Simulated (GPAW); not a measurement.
# Core-hole calculation of the Li K edge in LiMnO2 (C2/m), part 3 of 3

Aim: the near-edge shape at the Li K edge of LiMnO2 (C2/m), and what the core hole does to it.

GPAW 26.7.0; X-ray absorption from dipole matrix elements to empty bands, plane-wave PAW LDA+U.

So far. Step 5 (Spectrum with FCH, Li atom 7): Main maxima below 24 eV (height): 0.2 eV (0.18), 2.7 eV (0.48), 5.3 eV (3.59) and 8.4 eV (2.32).  Step 5 (Spectrum with FCH, Li atom 7): The hole costs E(hole) − E(ground) = 46.88 eV, and the lowest empty level of the hole cell on the spectrum's mesh lies at 6.96 eV, which puts the zero at 53.84 eV.

### 7. Spectrum with FCH, Li atom 7

A smaller cell brings the holes closer; here they are 2.8 Å apart.

Changed against the first core-hole run: supercell atoms from 16 to 8; the field's mesh follows (3×2×2 to 4×4×2).

xas.py

```python
import numpy as np
from ase import Atoms
from ase.parallel import parprint, paropen
from gpaw import GPAW, PW, FermiDirac, Mixer, MixerDif, setup_paths
from gpaw.test import gen
setup_paths.insert(0, '.')
gen('Li', name='fch1s', xcname='LDA', corehole=(1, 0, 1), write_xml=True)
from gpaw.mpi import world
world.barrier()

atoms = Atoms('Mn2O4Li2',
    cell=[[0, 2.80987449, 0],
     [-0.35268205, -1.40493724, -4.80625565],
     [-5.4407413, 0, 0]],
    scaled_positions=[[0, 0, 0],
     [0.5, 0, 0.5],
     [0.61688269, 0.23376538, 0.10948977],
     [0.11688269, 0.23376538, 0.60948977],
     [0.88311731, 0.76623462, 0.39051023],
     [0.38311731, 0.76623462, 0.89051023],
     [0.75, 0.5, 0.75],
     [0.25, 0.5, 0.25]],
    magmoms=[4.0, -4.0, 0.0, 0.0, 0.0, 0.0, 0.0, 0.0],
    pbc=True)
atoms.calc = calc = GPAW(legacy_gpaw=True, mode=PW(500, force_complex_dtype=True), xc='LDA', setups={'Mn': ':d,3.9', 6: 'fch1s'},
    kpts={'size': (4, 4, 2), 'gamma': True}, occupations=FermiDirac(0.02),
    charge=0, mixer=MixerDif(0.05, 8, 50), maxiter=150,
    convergence={'density': 0.0001, 'eigenstates': 1e-6}, txt='scf.txt')
energy = atoms.get_potential_energy() + calc.get_reference_energy()
ef = calc.get_fermi_level()
out = dict(energy=energy, fermi=ef, forces=atoms.get_forces().tolist(), magmoms=atoms.get_magnetic_moments().tolist())
parprint(f'all-electron energy {energy:.4f} eV, Fermi level {ef:.4f} eV')
ev = np.array([[calc.get_eigenvalues(k, s) for k in range(len(calc.get_ibz_k_points()))] for s in range(calc.get_number_of_spins())])
out['homo'], out['lumo'], out['counts'] = ev[ev < ef].max(), ev[ev > ef].min(), sorted(set((ev < ef).sum((0, 2)).tolist()))
out['filled'] = (ev[:, 0] < ef).sum(1).tolist()

from ase.units import Ha
from gpaw.xas import dipole_matrix_elements
nb = int(calc.get_number_of_electrons() / 2) + 57
top, nb = nb, nb + 8 + nb // 12
nscf = calc.fixed_density(kpts={'size': (6, 6, 3), 'gamma': True}, nbands=nb,
    convergence={'bands': top, 'eigenstates': 5e-3}, maxiter=60, txt='nscf.txt')
cell = atoms.cell.array
ops = [cell.T @ U.T @ np.linalg.inv(cell.T) for U in nscf.wfs.kd.symmetry.op_scc]
filled = [28, 28]  # bands filled in the ground state, by spin
E = np.arange(-6, 34, 0.1)
fwhm = np.interp(E, [4, 25], [0.9, 3.5])
Y, X, zero, highest = 0, 0, 1e9, 1e9
for spin in range(nscf.get_number_of_spins()):
    wfs = nscf.wfs
    mine = wfs.bd.get_slice()  # this rank's bands
    A = dipole_matrix_elements(wfs.setups[6])
    eps = np.zeros((wfs.kd.nibzkpts, nb))
    d = np.zeros((3, A.shape[1], wfs.kd.nibzkpts, nb), complex)
    for kpt in wfs.kpt_u:
        if kpt.s == spin and 6 in kpt.P_ani:
            eps[kpt.k, mine] = kpt.eps_n * Ha
            d[:, :, kpt.k, mine] = (kpt.weight * wfs.nspins / 2) ** 0.5 * np.inner(A, kpt.P_ani[6])
    world.sum(eps)
    world.sum(d)
    T = np.einsum('amkn,bmkn->abkn', d, d.conj()).real
    T = sum(np.einsum('ai,ijkn,bj->abkn', R, T, R) for R in ops) / len(ops)
    empty = np.ones_like(eps, bool) & (np.arange(nb) >= filled[spin])
    zero, highest = min(zero, eps[empty].min()), min(highest, eps[:, top - 1].min())
    lines = [(eps, T, empty)] if spin == 0 else lines + [(eps, T, empty)]
for eps, T, empty in lines:
    f = np.einsum('aakn->akn', T).reshape(3, -1)
    x = eps.ravel() - zero
    w = np.interp(x, E, fwhm) / 2.35482
    g = np.exp(-0.5 * ((E[:, None] - x) / w) ** 2) / (w * (2 * np.pi) ** 0.5)
    Y = Y + (f * empty.ravel()) @ g.T
    X = X + (f * ~empty.ravel()) @ g.T
out.update(E=E.round(2).tolist(), xas=Y.tolist(), xes=X.tolist(), zero=zero, valid=highest - zero, nk=len(eps), nb=nb)
for i in range(0, len(E), 10):
    parprint(f'{E[i]:7.2f}', *(f'{v:10.3e}' for v in Y[:, i]))
import json
with paropen('out.json', 'w') as f:
    json.dump(out, f)
```

Started as:

```bash
OMP_NUM_THREADS=1 mpirun -n 4 gpaw python xas.py
```

Numbers of over 12 decimals in the logs are rounded to 6 here.

Output:

```text
Input parameters:
  convergence: {density: 0.0001,
                eigenstates: 1e-06}
  kpts: {gamma: True,
         size: (4, 4, 2)}
  maxiter: 150
  mixer: {backend: pulay,
          beta: 0.05,
          method: difference,
          nmaxold: 8,
          weight: 50}
  mode: {ecut: 500.0,
         force_complex_dtype: True,
         name: pw}
  occupations: {fixmagmom: False,
                name: fermi-dirac,
[...]
2s:      -0.451969    -0.451984
2p:      -0.373048    -0.373160
*d:                   -0.093511
*f:                   -0.020693
-------------------------------
all-electron energy -71434.7348 eV, Fermi level 6.0931 eV
  -6.00  9.641e-59  1.832e-58  1.399e-58
  -5.00  2.543e-42  4.679e-42  3.679e-42
  -4.00  7.665e-29  1.332e-28  1.108e-28
  -3.00  2.728e-18  4.324e-18  3.978e-18
[...]
32.00  2.517e-03  2.003e-03  1.966e-03
  33.00  2.405e-03  1.731e-03  1.888e-03
[key lines of the parts left out:]
Converged after 17 iterations.
Dipole moment: (-0.376851, 0.575540, -0.001471) |e|*Ang
Free energy:    -80.329567
Fermi level: 6.09311
```

It took 32 s on 4 MPI ranks of AMD EPYC 9R45 (Zen 5), shared host; peak memory 0.44 GiB; 2.1 min of CPU time.

These settings depart from the first run's and aren't meant as converged.

The scaled spectrum changes by 20 % r.m.s. The highest intensity below 16 eV goes from 5.3 eV (3.59) to 5.2 eV (3.03).

| E (eV) | first run | this run |
| --- | --- | --- |
| -2.0 | 0.00 | 0.00 |
| -0.5 | 0.04 | 0.03 |
| 1.0 | 0.05 | 0.05 |
| 2.5 | 0.46 | 0.42 |
| 4.0 | 1.03 | 0.89 |
| 5.5 | 3.52 | 2.86 |
| 7.0 | 1.47 | 2.25 |
| 8.5 | 2.31 | 2.39 |
| 10.0 | 1.22 | 1.64 |
| 11.5 | 1.08 | 0.84 |
| 13.0 | 0.72 | 0.59 |
| 14.5 | 0.42 | 0.42 |
| 16.0 | 0.23 | 0.25 |
| 17.5 | 0.25 | 0.29 |
| 19.0 | 0.29 | 0.32 |
| 20.5 | 0.36 | 0.37 |
| 22.0 | 0.44 | 0.43 |
| 23.5 | 0.50 | 0.50 |
| 25.0 | 0.56 | 0.58 |
| 26.5 | 0.57 | 0.58 |
| 28.0 | 0.50 | 0.53 |
| 29.5 | 0.45 | 0.49 |
| 31.0 | 0.42 | 0.42 |

### 8. Supercell without a hole, the energy reference

The cell, mesh and cutoff change for the next run, so it gets a reference energy of its own.

scf.py

```python
import numpy as np
from ase import Atoms
from ase.parallel import parprint, paropen
from gpaw import GPAW, PW, FermiDirac, Mixer, MixerDif, setup_paths
from gpaw.test import gen
setup_paths.insert(0, '.')
gen('Li', name='nch1s', xcname='LDA', corehole=(1, 0, 0), write_xml=True)
from gpaw.mpi import world
world.barrier()

atoms = Atoms('Mn4O8Li4',
    cell=[[-0.35268205, -1.40493724, -4.80625565],
     [-5.4407413, 0, 0],
     [0, 5.61974898, 0]],
    scaled_positions=[[0, 0, 0],
     [0, 0, 0.5],
     [0, 0.5, 0.75],
     [0, 0.5, 0.25],
     [0.23376538, 0.10948977, 0.80844134],
     [0.23376538, 0.10948977, 0.30844134],
     [0.23376538, 0.60948977, 0.55844134],
     [0.23376538, 0.60948977, 0.05844134],
     [0.76623462, 0.39051023, 0.94155866],
     [0.76623462, 0.39051023, 0.44155866],
     [0.76623462, 0.89051023, 0.69155866],
     [0.76623462, 0.89051023, 0.19155865],
     [0.5, 0.75, 0.875],
     [0.5, 0.75, 0.375],
     [0.5, 0.25, 0.625],
     [0.5, 0.25, 0.125]],
    magmoms=[4.0, 4.0, -4.0, -4.0, 0.0, 0.0, 0.0, 0.0, 0.0, 0.0, 0.0, 0.0, 0.0, 0.0, 0.0, 0.0],
    pbc=True)
atoms.calc = calc = GPAW(legacy_gpaw=True, mode=PW(120, force_complex_dtype=True), xc='LDA', setups={'Mn': ':d,3.9', 12: 'nch1s'},
    kpts={'size': (3, 2, 2), 'gamma': True}, occupations=FermiDirac(0.02),
    charge=0, mixer=MixerDif(0.05, 8, 50), maxiter=150,
    convergence={'density': 0.0001, 'eigenstates': 1e-6}, txt='scf.txt')
energy = atoms.get_potential_energy() + calc.get_reference_energy()
ef = calc.get_fermi_level()
out = dict(energy=energy, fermi=ef, forces=atoms.get_forces().tolist(), magmoms=atoms.get_magnetic_moments().tolist())
parprint(f'all-electron energy {energy:.4f} eV, Fermi level {ef:.4f} eV')
ev = np.array([[calc.get_eigenvalues(k, s) for k in range(len(calc.get_ibz_k_points()))] for s in range(calc.get_number_of_spins())])
out['homo'], out['lumo'], out['counts'] = ev[ev < ef].max(), ev[ev > ef].min(), sorted(set((ev < ef).sum((0, 2)).tolist()))
out['filled'] = (ev[:, 0] < ef).sum(1).tolist()
import json
with paropen('out.json', 'w') as f:
    json.dump(out, f)
```

Started as:

```bash
OMP_NUM_THREADS=1 mpirun -n 4 gpaw python scf.py
```

Output:

```text
Input parameters:
  convergence: {density: 0.0001,
                eigenstates: 1e-06}
  kpts: {gamma: True,
         size: (3, 2, 2)}
  maxiter: 150
  mixer: {backend: pulay,
          beta: 0.05,
          method: difference,
          nmaxold: 8,
          weight: 50}
  mode: {ecut: 120.0,
         force_complex_dtype: True,
         name: pw}
  occupations: {fixmagmom: False,
                name: fermi-dirac,
[...]
2s(1) :    -0.105610     0.995217
*s    :     0.894390
2p(0) :    -0.041382     0.995581
*p    :     0.958618
*d    :     0.000000
--------------------------------

Diagonalizing with gridspacing h=0.050

state   all-electron     PAW
-------------------------------
2s:      -0.105610    -0.105589
2p:      -0.041382    -0.041286
*d:                    0.026692
*f:                    0.061621
-------------------------------
all-electron energy -142459.0407 eV, Fermi level 7.2078 eV
[key lines of the parts left out:]
Converged after 20 iterations.
Dipole moment: (0.003317, 0.000737, 0.000000) |e|*Ang
Free energy:   +384.539875
Fermi level: 7.20781
```

Run time: 5.7 s. Hardware: 4 MPI ranks; peak memory 0.21 GiB.

The run finished; it serves as a test, and its numbers are not taken as the result.

### 9. Spectrum with FCH, Li atom 7

This attempt departs from the first core-hole run: cutoff (eV) to 120.

xas.py, as its differences from that of step 7:

```diff
@@ -10,18 +10,26 @@
 
-atoms = Atoms('Mn2O4Li2',
-    cell=[[0, 2.80987449, 0],
-     [-0.35268205, -1.40493724, -4.80625565],
-     [-5.4407413, 0, 0]],
+atoms = Atoms('Mn4O8Li4',
+    cell=[[-0.35268205, -1.40493724, -4.80625565],
+     [-5.4407413, 0, 0],
+     [0, 5.61974898, 0]],
     scaled_positions=[[0, 0, 0],
-     [0.5, 0, 0.5],
-     [0.61688269, 0.23376538, 0.10948977],
-     [0.11688269, 0.23376538, 0.60948977],
-     [0.88311731, 0.76623462, 0.39051023],
-     [0.38311731, 0.76623462, 0.89051023],
-     [0.75, 0.5, 0.75],
-     [0.25, 0.5, 0.25]],
-    magmoms=[4.0, -4.0, 0.0, 0.0, 0.0, 0.0, 0.0, 0.0],
+     [0, 0, 0.5],
+     [0, 0.5, 0.75],
+     [0, 0.5, 0.25],
+     [0.23376538, 0.10948977, 0.80844134],
+     [0.23376538, 0.10948977, 0.30844134],
+     [0.23376538, 0.60948977, 0.55844134],
+     [0.23376538, 0.60948977, 0.05844134],
+     [0.76623462, 0.39051023, 0.94155866],
+     [0.76623462, 0.39051023, 0.44155866],
+     [0.76623462, 0.89051023, 0.69155866],
+     [0.76623462, 0.89051023, 0.19155865],
+     [0.5, 0.75, 0.875],
+     [0.5, 0.75, 0.375],
+     [0.5, 0.25, 0.625],
+     [0.5, 0.25, 0.125]],
+    magmoms=[4.0, 4.0, -4.0, -4.0, 0.0, 0.0, 0.0, 0.0, 0.0, 0.0, 0.0, 0.0, 0.0, 0.0, 0.0, 0.0],
     pbc=True)
-atoms.calc = calc = GPAW(legacy_gpaw=True, mode=PW(500, force_complex_dtype=True), xc='LDA', setups={'Mn': ':d,3.9', 6: 'fch1s'},
-    kpts={'size': (4, 4, 2), 'gamma': True}, occupations=FermiDirac(0.02),
+atoms.calc = calc = GPAW(legacy_gpaw=True, mode=PW(120, force_complex_dtype=True), xc='LDA', setups={'Mn': ':d,3.9', 12: 'fch1s'},
+    kpts={'size': (3, 2, 2), 'gamma': True}, occupations=FermiDirac(0.02),
     charge=0, mixer=MixerDif(0.05, 8, 50), maxiter=150,
@@ -38,5 +46,5 @@
 from gpaw.xas import dipole_matrix_elements
-nb = int(calc.get_number_of_electrons() / 2) + 57
+nb = int(calc.get_number_of_electrons() / 2) + 110
 top, nb = nb, nb + 8 + nb // 12
-nscf = calc.fixed_density(kpts={'size': (6, 6, 3), 'gamma': True}, nbands=nb,
+nscf = calc.fixed_density(kpts={'size': (3, 3, 3), 'gamma': True}, nbands=nb,
     convergence={'bands': top, 'eigenstates': 5e-3}, maxiter=60, txt='nscf.txt')
@@ -44,3 +52,3 @@
 ops = [cell.T @ U.T @ np.linalg.inv(cell.T) for U in nscf.wfs.kd.symmetry.op_scc]
-filled = [28, 28]  # bands filled in the ground state, by spin
+filled = [56, 56]  # bands filled in the ground state, by spin
 E = np.arange(-6, 34, 0.1)
@@ -51,3 +59,3 @@
     mine = wfs.bd.get_slice()  # this rank's bands
-    A = dipole_matrix_elements(wfs.setups[6])
+    A = dipole_matrix_elements(wfs.setups[12])
     eps = np.zeros((wfs.kd.nibzkpts, nb))
@@ -55,5 +63,5 @@
     for kpt in wfs.kpt_u:
-        if kpt.s == spin and 6 in kpt.P_ani:
+        if kpt.s == spin and 12 in kpt.P_ani:
             eps[kpt.k, mine] = kpt.eps_n * Ha
-            d[:, :, kpt.k, mine] = (kpt.weight * wfs.nspins / 2) ** 0.5 * np.inner(A, kpt.P_ani[6])
+            d[:, :, kpt.k, mine] = (kpt.weight * wfs.nspins / 2) ** 0.5 * np.inner(A, kpt.P_ani[12])
     world.sum(eps)
```

Started as:

```bash
OMP_NUM_THREADS=1 mpirun -n 4 gpaw python xas.py
```

Output:

```text
Input parameters:
  convergence: {density: 0.0001,
                eigenstates: 1e-06}
  kpts: {gamma: True,
         size: (3, 2, 2)}
  maxiter: 150
  mixer: {backend: pulay,
          beta: 0.05,
          method: difference,
          nmaxold: 8,
          weight: 50}
  mode: {ecut: 120.0,
         force_complex_dtype: True,
         name: pw}
  occupations: {fixmagmom: False,
                name: fermi-dirac,
[...]
2s:      -0.451969    -0.451984
2p:      -0.373048    -0.373160
*d:                   -0.093511
*f:                   -0.020693
-------------------------------
all-electron energy -142415.0271 eV, Fermi level 7.3733 eV
  -6.00  3.085e-59  4.591e-59  8.038e-59
  -5.00  7.063e-43  1.050e-42  1.837e-42
  -4.00  1.728e-29  2.569e-29  4.474e-29
  -3.00  4.584e-19  6.829e-19  1.164e-18
[...]
32.00  3.340e-03  2.942e-03  2.909e-03
  33.00  3.232e-03  2.661e-03  2.740e-03
[key lines of the parts left out:]
Converged after 24 iterations.
Dipole moment: (-0.244281, 1.091837, -0.002468) |e|*Ang
Free energy:   +361.165977
Fermi level: 7.37332
```

It took 11 s on 4 MPI ranks; peak memory 0.24 GiB; 44 s of CPU time.

The run finished. A setting was moved off its sound value on purpose, so it serves as a test and not as the result.

The fault put into the input: the cutoff is far too low.

The scaled spectrum changes by 74 % r.m.s. A shift of +2.6 eV leaves 45 %. Another feature, at 11.5 eV (2.93), becomes the highest below 16 eV; the one at 5.3 eV (3.59) is now at 4.5 eV (0.75).

| E (eV) | first run | this run |
| --- | --- | --- |
| -2.0 | 0.00 | 0.00 |
| -0.5 | 0.04 | 0.00 |
| 1.0 | 0.05 | 0.06 |
| 2.5 | 0.46 | 0.06 |
| 4.0 | 1.03 | 0.60 |
| 5.5 | 3.52 | 0.57 |
| 7.0 | 1.47 | 1.61 |
| 8.5 | 2.31 | 1.45 |
| 10.0 | 1.22 | 1.72 |
| 11.5 | 1.08 | 2.93 |
| 13.0 | 0.72 | 1.64 |
| 14.5 | 0.42 | 0.96 |
| 16.0 | 0.23 | 0.68 |
| 17.5 | 0.25 | 0.49 |
| 19.0 | 0.29 | 0.44 |
| 20.5 | 0.36 | 0.49 |
| 22.0 | 0.44 | 0.54 |
| 23.5 | 0.50 | 0.61 |
| 25.0 | 0.56 | 0.61 |
| 26.5 | 0.57 | 0.58 |
| 28.0 | 0.50 | 0.56 |
| 29.5 | 0.45 | 0.57 |
| 31.0 | 0.42 | 0.59 |

### 10. With and without the hole

Both curves are counted from their own zero, so only the shift of weight within the empty states shows.

| E (eV) | no hole | FCH |
| --- | --- | --- |
| -2.0 | 0.00 | 0.00 |
| -1.0 | 0.00 | 0.00 |
| 0.0 | 0.10 | 0.16 |
| 1.0 | 0.03 | 0.05 |
| 2.0 | 0.07 | 0.26 |
| 3.0 | 0.13 | 0.42 |
| 4.0 | 0.03 | 1.03 |
| 5.0 | 0.31 | 3.47 |
| 6.0 | 0.73 | 2.76 |
| 7.0 | 0.81 | 1.47 |
| 8.0 | 0.88 | 2.18 |
| 9.0 | 1.10 | 2.06 |
| 10.0 | 1.70 | 1.22 |
| 11.0 | 1.91 | 1.11 |
| 12.0 | 2.39 | 0.98 |
| 13.0 | 2.59 | 0.72 |
| 14.0 | 2.40 | 0.53 |
| 15.0 | 1.89 | 0.33 |
| 16.0 | 1.05 | 0.23 |
| 17.0 | 0.63 | 0.23 |
| 18.0 | 0.53 | 0.26 |
| 19.0 | 0.48 | 0.29 |
| 20.0 | 0.45 | 0.33 |
| 21.0 | 0.46 | 0.39 |
| 22.0 | 0.49 | 0.44 |
| 23.0 | 0.50 | 0.48 |
| 24.0 | 0.51 | 0.51 |
| 25.0 | 0.56 | 0.56 |
| 26.0 | 0.62 | 0.57 |
| 27.0 | 0.65 | 0.55 |
| 28.0 | 0.62 | 0.50 |
| 29.0 | 0.56 | 0.46 |
| 30.0 | 0.51 | 0.44 |
| 31.0 | 0.48 | 0.42 |
| 32.0 | 0.45 | 0.39 |

With each curve scaled to its own mean, the area from −2 to 6 eV with the hole is 7.0 against 1.0, and the centre of weight from −1 to 20 eV moves by -3.8 eV: the hole pulls the absorber's empty states down.

### 11. What came out

```yaml
absorber_and_edge: Li K, atom 7 of the ground-state input (counted from 1)
surroundings: 4 O at 2.09 Å and 2 O at 2.26 Å (distorted octahedral, site symmetry 2/m)
highest_intensity_below_16_ev: 5.3 eV above the zero, height 3.59
photon_energy_of_the_zero_spin_polarised_hole_raw: 53.8 eV (LDA puts this hole about 1 eV below PBE, itself good to a few eV)
```

What this shows: The Li K edge of atom 7, with 4 O at 2.09 Å and 2 O at 2.26 Å (distorted octahedral, site symmetry 2/m), has its highest intensity of the first 16 eV at 5.3 eV above the zero, near 59 eV in photon energy (LDA puts this hole about 1 eV below PBE, itself good to a few eV), 3.6 times the mean level of the first 20 eV (Gaussian full width 0.9 eV up to 4 eV, rising linearly to 3.5 eV at 25 eV). With each curve scaled to its own mean, the area from −2 to 6 eV with the hole is 7.0 against 1.0, and the centre of weight from −1 to 20 eV moves by -3.8 eV: the hole pulls the absorber's empty states down. A cell with holes 2.8 Å apart changes the curve by 20 % r.m.s. (20 % after the best shift). At the Li K edge of atom 7 polarisation matters most near 4.6 eV, where the curves differ by 2.4 on this scale. The hole lies in one spin channel, while the script sums the empty states of both and takes the lower zero; where the two channels are split, this blurs and shifts the curve. The spins start antiferromagnetically in a simple order, which needn't be the measured one; gap and edge can depend on it. The holes are only 5.0 Å apart, so the shape is probably not converged with cell size; no larger cell was run here. The mesh is coarse (0.44 Å⁻¹ between points), so small maxima may be mesh ripples. The structure is a computed Materials Project entry and may be a hypothetical form.

[Banner, clock and machine lines of the logs are left out without a mark of their own.]

[Logs are printed without paths, hosts, clocks, repeated set-up lines and the standing remarks that a program may print on its own settings, such as how far it seeks lower states.]

[Hosts, paths, dates, database ids (printed as entryN), source tags and the programs' standing remarks are cut or masked in the printed files.]

[Lists of maxima count a maximum above −3 eV only where it reaches 4 % of the highest in the window and stands out from its surroundings by 2 % of it (1.5 % where it reaches 55 %); shoulders and weaker maxima are passed over, and of the rest the first, up to two pre-edge ones and the few strongest are named.]
